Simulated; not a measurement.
Computed results, one entry a study.

```cif
data_ybpb
_symmetry_space_group_name_H-M 'P4/mmm'
_symmetry_Int_Tables_number 123
_cell_length_a 3.5101
_cell_length_b 3.5101
_cell_length_c 4.4117
_cell_angle_alpha 90.000
_cell_angle_beta 90.000
_cell_angle_gamma 90.000
_cell_volume 54.35
loop_
_atom_site_label
_atom_site_type_symbol
_atom_site_symmetry_multiplicity
_atom_site_Wyckoff_symbol
_atom_site_fract_x
_atom_site_fract_y
_atom_site_fract_z
_atom_site_occupancy
Yb1 Yb 1 d 0.50000 0.50000 0.50000 1
Pb1 Pb 1 a 0.00000 0.00000 0.00000 1
_calc_subject 'Lattice dynamics of YbPb (P4/mmm)'
_calc_method 'DFT PBEsol, scalar-relativistic, plane waves, PAW'
_calc_program 'unnamed code'
_calc_settings_of_one_run 'cutoff 420 eV, 12×12×12 k-mesh, 4×4×4 q-mesh, Methfessel-Paxton occupations, smearing width 0.2 eV'
_calc_cost '4 runs, 12 min in all on 8 threads of AMD EPYC 9R14 (Zen 4), shared host (the runs of this entry)'
_calc_notes 'The program’s warnings: eigensolver not converged. With no gap, or one that is small against the smearing, the frequencies hang on the k mesh and the smearing, most of all near Kohn anomalies. The phonon runs are without spin polarisation, although Yb often carries a moment. The 4f shell is treated without a U, so valence and screening may be off. Spin-orbit coupling is left out, which can matter for the heavy elements here. A phonon run warned that its eigensolver left some bands unconverged in a pass. These are harmonic frequencies at zero temperature: anharmonic shifts, linewidths and thermal expansion are left out.'
_calc_space_group_after_relaxation_within_0p01_a 'P4/mmm'
_calc_volume_per_atom '27.2 Å³'
_calc_electronic_character 'no gap on this mesh'
_calc_highest_optical_mode_at_the_zone_centre_no_lo_to_term '102 cm⁻¹'
_calc_lowest_optical_zone_centre_mode '78.1 cm⁻¹'
_calc_lowest_mode_on_the_q_mesh_acoustic_modes_at_gamma_apart '28.4 cm⁻¹'
_calc_highest_frequency_on_the_path_or_at_a_solved_wavevector '110 cm⁻¹'
_calc_zero_point_energy_per_atom '12.7 meV'
_calc_heat_capacity_at_300_k '24.7 J/(mol atoms K)'
_calc_vibrational_entropy_at_300_k '54.3 J/(mol atoms K)'
_calc_debye_temperature_second_moment '133 K'
_calc_imaginary_modes_on_the_4x4x4_q_mesh 'none'
```

[Logs are printed without paths, hosts, clocks, repeated set-up lines and the standing remarks that a program may print on its own settings, such as how far it seeks lower states.]

[Hosts, paths, dates, database ids (printed as entryN), source tags and the programs' standing remarks are cut or masked in the printed files.]
